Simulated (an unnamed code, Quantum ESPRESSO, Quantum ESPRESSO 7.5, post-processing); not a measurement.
# Zr(0001), 4 layers against a metal electrode

Aim: potential against charge for Zr(0001), 4 layers facing a metal electrode, and the capacitance that follows.

Calculated with Quantum ESPRESSO 7.5; plane-wave DFT, PBE, GBRV ultrasoft pseudopotentials (geometry by the unnamed code with PAW datasets; geometry under PBE).

The experiments to compare with:

“Anisotropic work function of elemental crystals” (2019, arxiv:1902.07811) quotes from earlier work for Zr (polycrystalline sample, no single face): work function, loosely compared (polycrystalline sample, no single face) 4.05 eV.

This is a report of a sequence of runs, with most program output left out.

**1. The starting structure**

The cell holds 4 atoms: 4 Zr. Its edges and angles: a = 3.230 Å, b = 3.230 Å, c = 22.718 Å, α = 90.0°, β = 90.0°, γ = 60.0°. It derives from Zr. Vacuum lies along c.

**2. Relaxation with the unnamed code**

A relaxation in the unnamed code fixes the structure of this slab for the runs on it.

The input, input.yaml:

```yaml
crystal:
  lattice:
    - [3.23, 0.0, 0.0]
    - [1.615, 2.7972620542, 0.0]
    - [0.0, 0.0, 22.718085]
  atoms:
    - { symbol: Zr, position: [0.6666666667, 0.6666666667, 0.3301334598] }
    - { symbol: Zr, position: [0.0, 0.0, 0.4433778199] }
    - { symbol: Zr, position: [0.6666666667, 0.6666666667, 0.5566221801] }
    - { symbol: Zr, position: [0.0, 0.0, 0.6698665402] }
kpoints:
  mp_grid: { grid: [12, 12, 1] }
hamiltonian:
  xc: pbe
scf:
  occupations: { method: fermi_dirac, width: 0.1 }
  convergence: { dr2_threshold: 1.0e-08 }
efield:
  axis: 3
  dipole_correction: true
  ramp_position: 0.97
  ramp_width: 0.04
relax:
  f_tol: 0.01
  constraints: [{ sites: [0, 1] }]
output:
  write_potential: true
  write_density: true
  volumetric_format: npy
```

Run with:

```console
> dft run input.yaml --threads 4 --pin off --max-ram 8192MiB --backend cpu --events-out ev --progress --plain --runs-dir out
```

Run time: 13 s. Hardware: 4 threads of Arm Neoverse V2, shared host; peak memory 0.52 GiB.

Relaxation path:

```csv
step,energy less that of the first step (eV),largest force component (eV/Å)
1,0.0000,0.6085
2,-0.0225,0.4689
3,-0.0383,0.0532
4,-0.0385,0.0305
5,-0.0387,0.0005
```

Forces are held to the 6 operations that the run works with; a distortion that breaks them can't arise in this run.

The atoms that moved most (Å):

```csv
atom,dx,dy,dz,length
Zr3,0.000,0.000,0.098,0.098
Zr4,0.000,0.000,-0.034,0.034
```

Final coordinates:

```cif
data_structure
_symmetry_space_group_name_H-M 'P 1'
_symmetry_Int_Tables_number 1
_cell_length_a 3.2300
_cell_length_b 3.2300
_cell_length_c 22.7181
_cell_angle_alpha 90.000
_cell_angle_beta 90.000
_cell_angle_gamma 60.000
_cell_volume 205.26
loop_
_atom_site_label
_atom_site_type_symbol
_atom_site_fract_x
_atom_site_fract_y
_atom_site_fract_z
_atom_site_occupancy
Zr1 Zr 0.66667 0.66667 0.33013 1
Zr2 Zr 0.00000 0.00000 0.44338 1
Zr3 Zr 0.66667 0.66667 0.56094 1
Zr4 Zr 0.00000 0.00000 0.66839 1
```

The relaxation lowers the energy by 10 meV an atom. Held were the atoms numbered 1 and 2; the forces quoted are those on the free ones.

Read from the output:

| Item | Value |
| --- | --- |
| free energy | -16733.5866 eV |
| energy at zero smearing | -16733.4762 eV |
| smearing term TS | 0.2207 eV |
| Fermi energy | 4.198 eV |
| symmetry operations | 6 |
| work function of the upper face | 4.165 eV |
| work function of the lower face | 4.180 eV |
| dipole along the normal | 7.27e-4 e·Å |

**3. Self-consistent run: charge -0.0271 e**

ESM with bc3 puts vacuum below and a metal electrode at the cell's upper end, z = c/2, which holds the counter charge and sets the zero of potential. tot_charge counts missing electrons, so a negative value adds electrons. The energies and forces that the log prints for charged cells are not used here.

Level of this step: plane-wave DFT, PBE, GBRV ultrasoft pseudopotentials (Quantum ESPRESSO 7.5).

The input, q0.in:

```
&control
  prefix = 'q0'
  outdir = './out'
  pseudo_dir = './pseudo'
  calculation = 'scf'
  tprnfor = .true.
/
&system
  ibrav = 0
  nat = 4
  ntyp = 1
  ecutwfc = 40
  ecutrho = 200
  occupations = 'smearing'
  smearing = 'mv'
  degauss = 0.02
  assume_isolated = 'esm'
  esm_bc = 'bc3'
  tot_charge = -0.0271
/
&electrons
  conv_thr = 1e-08
  mixing_beta = 0.4
  electron_maxstep = 120
  mixing_mode = 'local-TF'
/
ATOMIC_SPECIES
  Zr  91.2240  zr_pbe_v1.uspp.F.UPF
CELL_PARAMETERS angstrom
  3.22999999998630 0.00000000000000 0.00000000000000
  1.61499999999315 2.79726205421187 0.00000000000000
  0.00000000000000 0.00000000000000 22.71808500000000
ATOMIC_POSITIONS crystal
  Zr  0.666666666667 0.666666666667 -0.147117798067
  Zr  0.000000000000 0.000000000000 -0.033873437967
  Zr  0.666666666667 0.666666666667 0.083686815655
  Zr  -0.000000000000 -0.000000000000 0.191135592701
K_POINTS automatic
  12 12 1 0 0 0
```

Run with:

```console
> OMP_NUM_THREADS=1 mpirun -n 4 pw.x -nk 4 -in q0.in > q0.out
```

This step gave:

```
Fermi energy                                                   : -1.724 eV
vacuum line at the lower end of the cell, over the Fermi level : 4.166 eV
slope of the potential above                                   : -0.5411 eV/Å
vacuum line at the upper end of the cell, over the Fermi level : 1.724 eV
```

The potential energy, planar mean oscillates, so the rows of the table below give means over windows of 2.61 Å about each position, cut where the curve ends. Its maxima inside the range that stand out by 2 % of the span (Å: eV): -2.0: -0.141, 0.6: 0.200, 3.1: -0.986, 7.0: 3.78. Its minima: -3.3: -26.7, -0.8: -26.6, 1.9: -26.6, 4.3: -26.7.

Electrostatic potential energy of an electron; zero at the Fermi level. The potential energy, planar mean by z; means over each step:

```csv
z (Å),"potential energy, planar mean (eV)"
-10.05,4.17
-7.45,4.14
-4.84,-1.88
-2.23,-11.2
0.38,-10.3
2.99,-12.6
5.60,-4.51
8.21,3.35
10.82,2.25
```

The run needed 41 iterations to bring the estimated error under 1e-08 Ry.

Inside the slab this potential holds the local part of the pseudopotentials, which can be repulsive at the nuclei; only its value in the vacuum has a meaning of its own.

Gauss's law asks for a slope of 180.95 q/A = -0.543 eV/Å in the gap; the run gives -0.541.

**4. Ground state: charge -0.0136 e**

The charge is stepped; where the run before has converged, its density is the start.

q1.in, as its differences from the input of step 3:

```diff
@@ -1,3 +1,3 @@
 &control
-  prefix = 'q0'
+  prefix = 'q1'
   outdir = './out'
@@ -18,3 +18,3 @@
   esm_bc = 'bc3'
-  tot_charge = -0.0271
+  tot_charge = -0.0136
 /
@@ -25,2 +25,3 @@
   mixing_mode = 'local-TF'
+  startingpot = 'file'
 /
```

Run with:

```console
> cp -r out/q0.save out/q1.save
> OMP_NUM_THREADS=1 mpirun -n 4 pw.x -nk 4 -in q1.in > q1.out
```

Numbers from this step:

```
Fermi energy                                                   : -2.919 eV
vacuum line at the lower end of the cell, over the Fermi level : 4.164 eV
slope of the potential above                                   : -0.2716 eV/Å
vacuum line at the upper end of the cell, over the Fermi level : 2.919 eV
```

The electrode's potential over the Fermi level goes from 1.724 to 2.919 eV, the far face's from 4.166 to 4.164 eV.

**5. SCF with pw.x**

q2.in, as its differences from the input of step 4:

```diff
@@ -1,3 +1,3 @@
 &control
-  prefix = 'q1'
+  prefix = 'q2'
   outdir = './out'
@@ -18,3 +18,3 @@
   esm_bc = 'bc3'
-  tot_charge = -0.0136
+  tot_charge = 0.0
 /
```

Run with:

```console
> cp -r out/q1.save out/q2.save
> OMP_NUM_THREADS=1 mpirun -n 4 pw.x -nk 4 -in q2.in > q2.out
```

This step gave:

```
Fermi energy                                                   : -4.162 eV
vacuum line at the lower end of the cell, over the Fermi level : 4.173 eV
slope of the potential above                                   : 8.06e-5 eV/Å
vacuum line at the upper end of the cell, over the Fermi level : 4.162 eV
```

The run needed 33 iterations to bring the estimated error under 1e-08 Ry.

The electrode's potential over the Fermi level goes from 2.919 to 4.162 eV, the far face's from 4.164 to 4.173 eV.

**6. Ground state: charge 0.0136 e**

q3.in, as its differences from the input of step 5:

```diff
@@ -1,3 +1,3 @@
 &control
-  prefix = 'q2'
+  prefix = 'q3'
   outdir = './out'
@@ -18,3 +18,3 @@
   esm_bc = 'bc3'
-  tot_charge = 0.0
+  tot_charge = 0.0136
 /
```

Run with:

```console
> cp -r out/q2.save out/q3.save
> OMP_NUM_THREADS=1 mpirun -n 4 pw.x -nk 4 -in q3.in > q3.out
```

Read from the output:

```
Fermi energy                                                   : -5.435 eV
vacuum line at the lower end of the cell, over the Fermi level : 4.164 eV
slope of the potential above                                   : 0.2718 eV/Å
vacuum line at the upper end of the cell, over the Fermi level : 5.434 eV
```

The electrode's potential over the Fermi level goes from 4.162 to 5.434 eV, the far face's from 4.173 to 4.164 eV.

**7. Ground state: charge 0.0271 e**

q4.in, as its differences from the input of step 6:

```diff
@@ -1,3 +1,3 @@
 &control
-  prefix = 'q3'
+  prefix = 'q4'
   outdir = './out'
@@ -18,3 +18,3 @@
   esm_bc = 'bc3'
-  tot_charge = 0.0136
+  tot_charge = 0.0271
 /
```

Run with:

```console
> cp -r out/q3.save out/q4.save
> OMP_NUM_THREADS=1 mpirun -n 4 pw.x -nk 4 -in q4.in > q4.out
```

This step gave:

| Property | Result |
| --- | --- |
| Fermi energy | -6.725 eV |
| vacuum line at the lower end of the cell, over the Fermi level | 4.168 eV |
| slope of the potential above | 0.5416 eV/Å |
| vacuum line at the upper end of the cell, over the Fermi level | 6.725 eV |

The electrode's potential over the Fermi level goes from 5.434 to 6.725 eV, the far face's from 4.164 to 4.168 eV.

**8. SCF with pw.x: charge 0.0542 e**

q5.in, as its differences from the input of step 7:

```diff
@@ -1,3 +1,3 @@
 &control
-  prefix = 'q4'
+  prefix = 'q5'
   outdir = './out'
@@ -18,3 +18,3 @@
   esm_bc = 'bc3'
-  tot_charge = 0.0271
+  tot_charge = 0.0542
 /
```

Run with:

```console
> cp -r out/q4.save out/q5.save
> OMP_NUM_THREADS=1 mpirun -n 4 pw.x -nk 4 -in q5.in > q5.out
```

Read from the output:

```
Fermi energy                                                   : -9.383 eV
vacuum line at the lower end of the cell, over the Fermi level : 4.163 eV
slope of the potential above                                   : 1.083 eV/Å
vacuum line at the upper end of the cell, over the Fermi level : 9.382 eV
```

The electrode's potential over the Fermi level goes from 6.725 to 9.382 eV, the far face's from 4.168 to 4.163 eV.

Gauss's law asks for a slope of 180.95 q/A = 1.085 eV/Å in the gap; the run gives 1.083.

Each curve counts from the Fermi level of its own run.

The potential energy (potential at -0.0271 e) oscillates, so the rows of the table below give means over windows of 2.61 Å about each position, cut where the curve ends. Its maxima inside the range that stand out by 2 % of the span (Å: eV): -2.0: -0.141, 0.6: 0.200, 3.1: -0.986, 7.0: 3.78. Its minima: -3.3: -26.7, -0.8: -26.6, 1.9: -26.6, 4.3: -26.7.

The runs together. The potential energy by z; means over each step:

```csv
z (Å),potential at -0.0271 e (eV),potential at -0.0136 e (eV),potential at 0 e (eV),potential at 0.0136 e (eV),potential at 0.0271 e (eV),potential at 0.0542 e (eV)
-10.05,4.17,4.16,4.17,4.16,4.17,4.16
-7.45,4.14,4.14,4.15,4.14,4.14,4.14
-4.84,-1.88,-1.88,-1.87,-1.87,-1.87,-1.87
-2.23,-11.2,-11.2,-11.2,-11.2,-11.2,-11.2
0.38,-10.3,-10.2,-10.2,-10.2,-10.2,-10.2
2.99,-12.6,-12.6,-12.6,-12.6,-12.6,-12.6
5.60,-4.51,-4.51,-4.52,-4.52,-4.51,-4.50
8.21,3.35,3.72,4.12,4.55,4.99,5.96
10.82,2.25,3.18,4.16,5.17,6.20,8.33
```

**9. Potential against charge, and the capacitance**

This step gave:

- mean capacitance (straight-line fit): 1.880 μF/cm²
- effective gap ε₀/C: 4.709 Å

Table of electrode's potential less the Fermi level by charge of the slab:

```csv
charge of the slab (1e13 e/cm²),electrode's potential less the Fermi level (eV)
-3.00,1.72
-1.51,2.92
0.00,4.16
1.51,5.43
3.00,6.72
6.00,9.38
```

Table of differential capacitance by charge of the slab:

```csv
charge of the slab (1e13 e/cm²),differential capacitance (μF/cm²)
-2.25,2.00
-0.75,1.94
0.75,1.90
2.25,1.86
4.50,1.81
```

**10. Self-consistent run: constant Fermi level -5.5 eV**

GC-SCF turns the question round: the Fermi level is set (gcscf_mu, against the electrode) and the charge is found.

mu0.in, as its differences from the input of step 8:

```diff
@@ -1,3 +1,3 @@
 &control
-  prefix = 'q5'
+  prefix = 'mu0'
   outdir = './out'
@@ -18,10 +18,14 @@
   esm_bc = 'bc3'
-  tot_charge = 0.0542
+  lgcscf = .true.
+  gcscf_mu = -5.5
+  gcscf_conv_thr = 0.001
 /
 &electrons
-  conv_thr = 1e-08
-  mixing_beta = 0.4
-  electron_maxstep = 120
-  mixing_mode = 'local-TF'
-  startingpot = 'file'
+  conv_thr = 1e-09
+  mixing_beta = 0.2
+  electron_maxstep = 160
+  mixing_mode = 'TF'
+  diagonalization = 'rmm-davidson'
+  diago_rmm_conv = .false.
+  diago_full_acc = .true.
 /
```

Run with:

```console
> OMP_NUM_THREADS=1 mpirun -n 4 pw.x -nk 4 -in mu0.in > mu0.out
```

This step gave:

```
Fermi energy                                                   : -5.500 eV
charge found by GC-SCF                                         : 0.01430 e
vacuum line at the lower end of the cell, over the Fermi level : 4.161 eV
slope of the potential above                                   : 0.2859 eV/Å
vacuum line at the upper end of the cell, over the Fermi level : 5.500 eV
```

The potential energy, planar mean oscillates, so the rows of the table below give means over windows of 1 Å about each position, cut where the curve ends. Its maxima inside the range that stand out by 2 % of the span (Å: eV): -2.0: -0.137, 0.6: 0.205, 3.1: -0.987. Its minima: -3.3: -26.7, -0.8: -26.6, 1.9: -26.5, 4.3: -26.7.

Electrostatic potential energy of an electron; zero at the Fermi level. The potential energy, planar mean by z; means over each step:

```csv
z (Å),"potential energy, planar mean (eV)"
-11,4.16
-10,4.16
-9,4.16
-8,4.16
-7,4.14
-6,3.93
-5,2.27
-4,-10.4
-3,-17.7
-2,-1.66
-1,-19.6
0,-7.47
1,-4.81
2,-21.2
3,-3.02
4,-17.7
5,-10.4
6,2.24
7,4.06
8,4.52
9,4.82
10,5.11
11,5.36
```

Gauss's law asks for a slope of 180.95 q/A = 0.286 eV/Å in the gap; the run gives 0.286.

**11. SCF with pw.x: constant Fermi level -3.5 eV**

mu1.in, as its differences from the input of step 10:

```diff
@@ -1,3 +1,3 @@
 &control
-  prefix = 'mu0'
+  prefix = 'mu1'
   outdir = './out'
@@ -19,3 +19,3 @@
   lgcscf = .true.
-  gcscf_mu = -5.5
+  gcscf_mu = -3.5
   gcscf_conv_thr = 0.001
```

Run with:

```console
> OMP_NUM_THREADS=1 mpirun -n 4 pw.x -nk 4 -in mu1.in > mu1.out
```

This step gave:

* Fermi energy: -3.500 eV
* charge found by GC-SCF: -0.007155 e
* vacuum line at the lower end of the cell, over the Fermi level: 4.158 eV
* slope of the potential above: -0.1429 eV/Å
* vacuum line at the upper end of the cell, over the Fermi level: 3.500 eV

Gauss's law asks for a slope of 180.95 q/A = -0.143 eV/Å in the gap; the run gives -0.143.

[end of part 1 of 2]

[Logs are printed without paths, hosts, clocks, repeated set-up lines and the standing remarks that a program may print on its own settings, such as how far it seeks lower states.]

[Hosts, paths, dates, database ids (printed as entryN), source tags and the programs' standing remarks are cut or masked in the printed files.]

[Maps of the electrostatic potential energy from the unnamed code leave out the sawtooth potential of an applied field or a dipole correction, so their vacuum need not be flat; planar profiles and work functions include it.]
